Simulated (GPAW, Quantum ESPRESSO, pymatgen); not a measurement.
# Te: is the PBE cell converged?

A determination of Te (Acta Crystallographica C 45 941 1989; from the Crystallography Open Database) has the symmetry P3_121 by its coordinates and, in the standard setting, a = 4.4560 Å, c = 5.9210 Å; the temperature isn't stated. Of 2 other database entries left by a screen for date, conditions and known doubts (one for each paper, copies merged, outliers from papers on other subjects dropped), 2 agree within 0.3 % on the edges; their volumes differ by -0.5 to +0.2 %. The database also has entries of this formula in C2/m, which weren't examined. The runs start from another database entry of the same phase, not among these (a = 4.4580 Å, c = 5.9250 Å). The calculations give a static lattice, without the thermal and zero-point expansion that the measured cell holds, so a cell somewhat smaller than measured can be the better one. Before PBE is judged against this, how far do numerical settings and the program move its result?

Main program and level: Quantum ESPRESSO 7.5; plane-wave DFT, scalar-relativistic, without spin-orbit coupling; levels PBE, program as each step says.

## 1. The structure

Symmetry: P3_121, No. 152, trigonal system. The conventional cell has a = 4.458 Å, b = 4.458 Å, c = 5.925 Å, α = 90.00°, β = 90.00°, γ = 120.00°. Nearest to Te lie 2 Te at 2.79 Å.

## 2. PBE, the base run (Quantum ESPRESSO, GBRV 1.5 ultrasoft)

PBE is the base level; it sets the cell against which the other runs are read. The cutoff is 544 eV.

The input, pw.in:

```
&control
  calculation = 'vc-relax'
  pseudo_dir = './'
  outdir = './tmp'
  disk_io = 'none'
  tstress = .true.
  tprnfor = .true.
  forc_conv_thr = 3.89e-04
  etot_conv_thr = 1.0e-4
  nstep = 60
/
&system
  ibrav = 0
  nat = 3
  ntyp = 1
  ecutwfc = 40
  ecutrho = 240
  occupations = 'smearing'
  smearing = 'fd'
  degauss = 0.00367
/
&electrons
  conv_thr = 1.5e-08
  mixing_beta = 0.4
  electron_maxstep = 120
/
&ions
/
&cell
  press_conv_thr = 0.15
/
ATOMIC_SPECIES
  Te 127.600 te_pbe_v1.uspp.F.UPF
CELL_PARAMETERS angstrom
  4.45800000 0.00000000 0.00000000
  -2.22900000 3.86074125 0.00000000
  0.00000000 0.00000000 5.92500000
ATOMIC_POSITIONS crystal
  Te 0.74500000 0.00000000 0.33333333
  Te 0.00000000 0.74500000 0.66666667
  Te 0.25500000 0.25500000 0.00000000
K_POINTS automatic
  9 9 6 0 0 0
```

Command:

```bash
$ OMP_NUM_THREADS=1 mpirun -n 4 pw.x -nk 4 -in pw.in > pw.x.log
```

The program printed:

```text
Program PWSCF v.7.5 starts

     This program is part of the open-source Quantum ESPRESSO suite
     for quantum simulation of materials; please cite
         "P. Giannozzi et al., J. Phys.:Condens. Matter 21 395502 (2009);
         "P. Giannozzi et al., J. Phys.:Condens. Matter 29 465901 (2017);
         "P. Giannozzi et al., J. Chem. Phys. 152 154105 (2020);
          URL
     in publications or presentations arising from this work. More details at

     Parallel version (MPI & OpenMP), running on       4 processor cores
     Number of MPI processes:                 4
     Threads/MPI process:                     1

     MPI processes distributed on     1 nodes
     51861 MiB available memory on the printing compute node when the environment starts

     Current dimensions of program PWSCF are:
     Max number of different atomic species (ntypx) = 10
     Max number of k-points (npk) =  40000
     Max angular momentum in pseudopotentials (lmaxx) =  4
     Message from routine setup:
     using ibrav=0 with symmetry is DISCOURAGED, use correct ibrav instead

     K-points division:     npool     =       4
     Subspace diagonalization in iterative solution of the eigenvalue problem:
     a serial algorithm will be used

     G-vector sticks info
     --------------------
     sticks:   dense  smooth     PW     G-vecs:    dense   smooth      PW
     Sum        1159     769    241                43165    23433    3805

     Using Slab Decomposition

     bravais-lattice index     =            0
     lattice parameter (alat)  =       8.4244  a.u.
     unit-cell volume          =     688.1700 (a.u.)^3
     number of atoms/cell      =            3
     number of atomic types    =            1
     number of electrons       =        18.00
     number of Kohn-Sham states=           13
     kinetic-energy cutoff     =      40.0000  Ry
     charge density cutoff     =     240.0000  Ry
     scf convergence threshold =      1.5E-08
     mixing beta               =       0.4000
     number of iterations used =            8  plain     mixing
     energy convergence thresh.=      1.0E-04
     force convergence thresh. =      3.9E-04
     press convergence thresh. =      1.5E-01
     Exchange-correlation= SLA  PW   PBE  PBE
                           (   1   4   3   4   0   0   0)
     nstep                     =           60

     celldm(1)=   8.424399  celldm(2)=   0.000000  celldm(3)=   0.000000
     celldm(4)=   0.000000  celldm(5)=   0.000000  celldm(6)=   0.000000

     crystal axes: (cart. coord. in units of alat)
               a(1) = (   1.000000   0.000000   0.000000 )
               a(2) = (  -0.500000   0.866025   0.000000 )
               a(3) = (   0.000000   0.000000   1.329071 )

     reciprocal axes: (cart. coord. in units 2 pi/alat)
               b(1) = (  1.000000  0.577350 -0.000000 )
               b(2) = (  0.000000  1.154701  0.000000 )
               b(3) = (  0.000000 -0.000000  0.752405 )

     PseudoPot. # 1 for Te read from file:
     ./te_pbe_v1.uspp.F.UPF
     Pseudo is Ultrasoft + core correction, Zval =  6.0
     Generated by new atomic code, or converted to UPF format
     Using radial grid of  891 points,  5 beta functions with:
                l(1) =   0
                l(2) =   0
                l(3) =   1
                l(4) =   1
                l(5) =   2
     Q(r) pseudized with  6 coefficients,  rinner =    1.800   1.800   1.800
                                                       1.800   1.800

     atomic species   valence    mass     pseudopotential
     Te                6.00   127.60000     Te( 1.00)

      6 Sym. Ops. (no inversion) found ( 4 have fractional translation)

   Cartesian axes

     site n.     atom                  positions (alat units)
         1        Te     tau(   1) = (   0.7450000   0.0000000   0.4430238  )
         2        Te     tau(   2) = (  -0.3725000   0.6451889   0.8860476  )
         3        Te     tau(   3) = (   0.1275000   0.2208365   0.0000000  )

     number of k points=    62  Fermi-Dirac smearing, width (Ry)=  0.0037
     [... k-point list left out ...]

     Dense  grid:    43165 G-vectors     FFT dimensions: (  45,  45,  60)

     Smooth grid:    23433 G-vectors     FFT dimensions: (  36,  36,  45)

     Estimated max dynamical RAM per process >      59.75 MB

     Estimated total dynamical RAM >     207.39 MB

     Initial potential from superposition of free atoms

     starting charge      17.9993, renormalised to      18.0000
     Starting wfcs are   12 randomized atomic wfcs +    1 random wfcs

     total cpu time spent up to now is        0.7 secs

     per-process dynamical memory:    37.8 Mb

     Self-consistent Calculation

     iteration #  1     ecut=    40.00 Ry     beta= 0.40
     Davidson diagonalization with overlap
     ethr =  1.00E-02,  avg # of iterations =  6.5

     Threshold (ethr) on eigenvalues was too large:
     Diagonalizing with lowered threshold

     Davidson diagonalization with overlap
     ethr =  9.48E-05,  avg # of iterations =  4.8

     total cpu time spent up to now is        3.0 secs

     total energy              =     -79.49004750 Ry
     estimated scf accuracy    <       0.01635639 Ry

     iteration #  2     ecut=    40.00 Ry     beta= 0.40
[...]
kinetic-energy cutoff     =      40.0000  Ry
     charge density cutoff     =     240.0000  Ry
     scf convergence threshold =      1.5E-10
     mixing beta               =       0.4000
     number of iterations used =            8  plain     mixing
     press convergence thresh. =      1.5E-01
     Exchange-correlation= SLA  PW   PBE  PBE
                           (   1   4   3   4   0   0   0)

     celldm(1)=   8.424399  celldm(2)=   0.000000  celldm(3)=   0.000000
     celldm(4)=   0.000000  celldm(5)=   0.000000  celldm(6)=   0.000000

     crystal axes: (cart. coord. in units of alat)
               a(1) = (   1.003659   0.000000   0.000000 )
               a(2) = (  -0.501829   0.869194  -0.000000 )
               a(3) = (  -0.000000  -0.000000   1.336307 )

     reciprocal axes: (cart. coord. in units 2 pi/alat)
               b(1) = (  0.996354  0.575246  0.000000 )
               b(2) = ( -0.000000  1.150491  0.000000 )
               b(3) = ( -0.000000 -0.000000  0.748331 )

     PseudoPot. # 1 for Te read from file:
     ./te_pbe_v1.uspp.F.UPF
     Pseudo is Ultrasoft + core correction, Zval =  6.0
     Generated by new atomic code, or converted to UPF format
     Using radial grid of  891 points,  5 beta functions with:
                l(1) =   0
                l(2) =   0
                l(3) =   1
                l(4) =   1
                l(5) =   2
     Q(r) pseudized with  6 coefficients,  rinner =    1.800   1.800   1.800
                                                       1.800   1.800

     atomic species   valence    mass     pseudopotential
     Te                6.00   127.60000     Te( 1.00)

      6 Sym. Ops. (no inversion) found ( 4 have fractional translation)

   Cartesian axes

     site n.     atom                  positions (alat units)
         1        Te     tau(   1) = (   0.7273221   0.0000000   0.4454357  )
         2        Te     tau(   2) = (  -0.3636611   0.6298794   0.8908715  )
         3        Te     tau(   3) = (   0.1381684   0.2393146   0.0000000  )

     number of k points=    62  Fermi-Dirac smearing, width (Ry)=  0.0037
     [... k-point list left out ...]

     Dense  grid:    43771 G-vectors     FFT dimensions: (  45,  45,  60)

     Smooth grid:    23757 G-vectors     FFT dimensions: (  36,  36,  45)

     Estimated max dynamical RAM per process >      60.76 MB

     Estimated total dynamical RAM >     211.00 MB

     Initial potential from superposition of free atoms

     starting charge      17.9993, renormalised to      18.0000
     Starting wfcs are   12 randomized atomic wfcs +    1 random wfcs

[...]
per-process dynamical memory:    43.7 Mb

     Self-consistent Calculation

[...]
c_bands:  1 eigenvalues not converged
     c_bands:  1 eigenvalues not converged
     c_bands:  1 eigenvalues not converged
     c_bands:  1 eigenvalues not converged
     c_bands:  1 eigenvalues not converged
     c_bands:  1 eigenvalues not converged
     c_bands:  1 eigenvalues not converged
     c_bands:  1 eigenvalues not converged
     c_bands:  1 eigenvalues not converged
     c_bands:  1 eigenvalues not converged
[...]
total energy              =     -79.49784653 Ry
[...]
iteration #  5     ecut=    40.00 Ry     beta= 0.40
     Davidson diagonalization with overlap
     ethr =  1.72E-08,  avg # of iterations =  4.2

     total cpu time spent up to now is      131.2 secs

     total energy              =     -79.49784862 Ry
     estimated scf accuracy    <       0.00000039 Ry

     iteration #  6     ecut=    40.00 Ry     beta= 0.40
     Davidson diagonalization with overlap
     ethr =  2.16E-09,  avg # of iterations =  3.5

     total cpu time spent up to now is      132.4 secs

     total energy              =     -79.49784876 Ry
     estimated scf accuracy    <       0.00000004 Ry

     iteration #  7     ecut=    40.00 Ry     beta= 0.40
     Davidson diagonalization with overlap
     ethr =  2.33E-10,  avg # of iterations =  2.1

     total cpu time spent up to now is      133.4 secs

     total energy              =     -79.49784876 Ry
     estimated scf accuracy    <       0.00000003 Ry

     iteration #  8     ecut=    40.00 Ry     beta= 0.40
     Davidson diagonalization with overlap
     ethr =  1.61E-10,  avg # of iterations =  2.0

     total cpu time spent up to now is      134.3 secs

     total energy              =     -79.49784877 Ry
     estimated scf accuracy    <          1.8E-09 Ry

     iteration #  9     ecut=    40.00 Ry     beta= 0.40
     Davidson diagonalization with overlap
     ethr =  9.97E-12,  avg # of iterations =  1.4

     total cpu time spent up to now is      135.1 secs

     End of self-consistent calculation
     [... eigenvalues left out ...]
     the Fermi energy is     5.9755 ev

!    total energy              =     -79.49784877 Ry
     estimated scf accuracy    <          6.3E-11 Ry
     smearing contrib. (-TS)   =      -0.00004693 Ry
     internal energy E=F+TS    =     -79.49780184 Ry

     The total energy is F=E-TS. E is the sum of the following terms:
     one-electron contribution =       9.98963389 Ry
     hartree contribution      =       3.16413731 Ry
     xc contribution           =     -43.17776525 Ry
     ewald contribution        =     -49.47380778 Ry

     convergence has been achieved in   9 iterations

     Forces acting on atoms (cartesian axes, Ry/au):

     atom    1 type  1   force =    -0.00007344   -0.00000000   -0.00000000
     atom    2 type  1   force =     0.00003672   -0.00006360   -0.00000000
     atom    3 type  1   force =     0.00003672    0.00006360    0.00000000

     Total force =     0.000127     Total SCF correction =     0.000009

     Computing stress (Cartesian axis) and pressure

          total   stress  (Ry/bohr**3)                   (kbar)     P=        0.09
   0.00000066   0.00000000   0.00000000            0.10        0.00        0.00
  -0.00000000   0.00000066   0.00000000           -0.00        0.10        0.00
   0.00000000   0.00000000   0.00000048            0.00        0.00        0.07

     Message from routine punch:
     Nothing written, as per user request (disk_io='none')

     [... timings left out ...]
=------------------------------------------------------------------------------=
   JOB DONE.
=------------------------------------------------------------------------------=
```

It took 2.3 min on 4 MPI ranks of Arm Neoverse V1, shared host; peak memory 0.36 GiB; 9.1 min of CPU time.

Step by step:

| step | energy less that of the first step (eV) | largest force (eV/Å) | volume (Å³) |
| --- | --- | --- | --- |
| 1 | 0.0000 | 0.7349 | 101.98 |
| 2 | -0.0545 | 0.4764 | 103.66 |
| 3 | -0.0879 | 0.2017 | 105.66 |
| 4 | -0.0927 | 0.0949 | 106.36 |
| 5 | -0.0942 | 0.0610 | 106.38 |
| 6 | -0.0959 | 0.0360 | 106.19 |
| 7 | -0.0985 | 0.0103 | 105.69 |
| 8 | -0.1009 | 0.0098 | 104.82 |
| 9 | -0.1019 | 0.0130 | 103.91 |
| 10 | -0.1020 | 0.0050 | 103.80 |
| 11 | -0.1021 | 0.0072 | 103.70 |
| 12 | -0.1021 | 0.0102 | 103.67 |
| 13 | -0.1021 | 0.0114 | 103.63 |
| 14 | -0.1022 | 0.0115 | 103.56 |
| 15 | -0.1023 | 0.0101 | 103.47 |
| 16 | -0.1024 | 0.0057 | 103.34 |
| 17 | -0.1024 | 0.0019 | 103.28 |
| 18 | -0.1024 | 0.0019 | 103.28 |

| conventional cell, symmetrised | before | after | change |
| --- | --- | --- | --- |
| a (Å) | 4.458 | 4.474 | +0.4 % |
| b (Å) | 4.458 | 4.474 | +0.4 % |
| c (Å) | 5.925 | 5.957 | +0.5 % |
| volume (Å³/atom) | 33.99 | 34.43 | +1.3 % |

The atoms that moved most (Å, as changes of fractional coordinates times the final cell):

| atom | dx | dy | dz | length |
| --- | --- | --- | --- | --- |
| Te2 | 0.045 | -0.079 | 0.000 | 0.091 |
| Te3 | 0.045 | 0.079 | 0.000 | 0.091 |
| Te1 | -0.091 | 0.000 | 0.000 | 0.091 |

The relaxed structure:

```cif
data_structure
_symmetry_space_group_name_H-M 'P 1'
_symmetry_Int_Tables_number 1
_cell_length_a 4.4743
_cell_length_b 4.4743
_cell_length_c 5.9573
_cell_angle_alpha 90.000
_cell_angle_beta 90.000
_cell_angle_gamma 120.000
_cell_volume 103.28
loop_
_atom_site_label
_atom_site_type_symbol
_atom_site_fract_x
_atom_site_fract_y
_atom_site_fract_z
_atom_site_occupancy
Te1 Te 0.72467 0.00000 0.33333 1
Te2 Te 0.00000 0.72467 0.66667 1
Te3 Te 0.27533 0.27533 0.00000 1
```

Quantum ESPRESSO ends a cell relaxation with one calculation on a basis chosen anew, whose energy isn't comparable with those of the walk. The program keeps the symmetry of the start, so no distortion to lower symmetry was tested.

Conventional cell: a = 4.4743 Å (+0.41 %), c = 5.9573 Å (+0.61 %); volume 34.428 Å³ an atom.

PBE: volume error +1.4 %.

## 3. PBE, k-mesh 4×4×3

This run takes the base input with another k-mesh, to see whether the cell has converged in Brillouin-zone sampling.

pw.in: that of step 2 with these lines changed.

```diff
@@ -42,2 +42,2 @@
 K_POINTS automatic
-  9 9 6 0 0 0
+  4 4 3 0 0 0
```

The program printed:

```text
[banner, memory and clock lines left out]
Program PWSCF v.7.5 starts

          URL

     Message from routine setup:
     using ibrav=0 with symmetry is DISCOURAGED, use correct ibrav instead

     G-vector sticks info

     bravais-lattice index     =            0
     lattice parameter (alat)  =       8.4244  a.u.
     unit-cell volume          =     688.1700 (a.u.)^3
     number of atoms/cell      =            3
[...]
Total force =     0.000100     Total SCF correction =     0.000008

     Computing stress (Cartesian axis) and pressure

          total   stress  (Ry/bohr**3)                   (kbar)     P=       -0.09
[...]
0.00000000  -0.00000096  -0.00000000            0.00       -0.14       -0.00
   0.00000000   0.00000000   0.00000015            0.00        0.00        0.02

     Message from routine punch:
     Nothing written, as per user request (disk_io='none')

     [... timings left out ...]
[key lines of the parts left out:]
!    total energy              =     -79.49566228 Ry
the Fermi energy is     5.8337 ev
convergence has been achieved in   9 iterations
```

Wall time 29 s (4 MPI ranks); peak memory 0.34 GiB; 1.9 min of CPU time.

Conventional cell: a = 4.5281 Å (+1.62 %), c = 5.9027 Å (-0.31 %); volume 34.938 Å³ an atom.

PBE, k-mesh 4×4×3: volume error +2.9 %, against +1.4 % for PBE; the edges move by 1.20 % at most.

## 4. PBE, cutoff 735 eV

This run takes the base input with another plane-wave cutoff, for wavefunctions and density alike. Stress converges more slowly with the basis than energy does, so cells feel a low cutoff first.

pw.in: that of step 3 with these lines changed.

```diff
@@ -15,4 +15,4 @@
   ntyp = 1
-  ecutwfc = 40
-  ecutrho = 240
+  ecutwfc = 54
+  ecutrho = 324
   occupations = 'smearing'
@@ -42,2 +42,2 @@
 K_POINTS automatic
-  4 4 3 0 0 0
+  9 9 6 0 0 0
```

The program printed:

```text
[banner, memory and clock lines left out]
Program PWSCF v.7.5 starts

          URL

     Message from routine setup:
     using ibrav=0 with symmetry is DISCOURAGED, use correct ibrav instead

     G-vector sticks info

     bravais-lattice index     =            0
     lattice parameter (alat)  =       8.4244  a.u.
     unit-cell volume          =     688.1700 (a.u.)^3
     number of atoms/cell      =            3
[...]
Total force =     0.000131     Total SCF correction =     0.000010

     Computing stress (Cartesian axis) and pressure

          total   stress  (Ry/bohr**3)                   (kbar)     P=        0.09
[...]
0.00000000   0.00000068   0.00000000            0.00        0.10        0.00
   0.00000000   0.00000000   0.00000049            0.00        0.00        0.07

     Message from routine punch:
     Nothing written, as per user request (disk_io='none')

     [... timings left out ...]
[key lines of the parts left out:]
!    total energy              =     -79.49789321 Ry
the Fermi energy is     5.9761 ev
convergence has been achieved in   9 iterations
```

Run time: 3.7 min. Hardware: 4 MPI ranks; peak memory 0.48 GiB; 15 min of CPU time.

Conventional cell: a = 4.4742 Å (+0.41 %), c = 5.9573 Å (+0.61 %); volume 34.426 Å³ an atom.

PBE, cutoff 735 eV: volume error +1.4 %, against +1.4 % for PBE; the edges move by 0.00 % at most.

[end of part 1 of 2]

[Logs are printed without paths, hosts, clocks, repeated set-up lines and the standing remarks that a program may print on its own settings, such as how far it seeks lower states.]

[Hosts, paths, dates, database ids (printed as entryN), source tags and the programs' standing remarks are cut or masked in the printed files.]

[Quantum ESPRESSO's closing line is left out.]
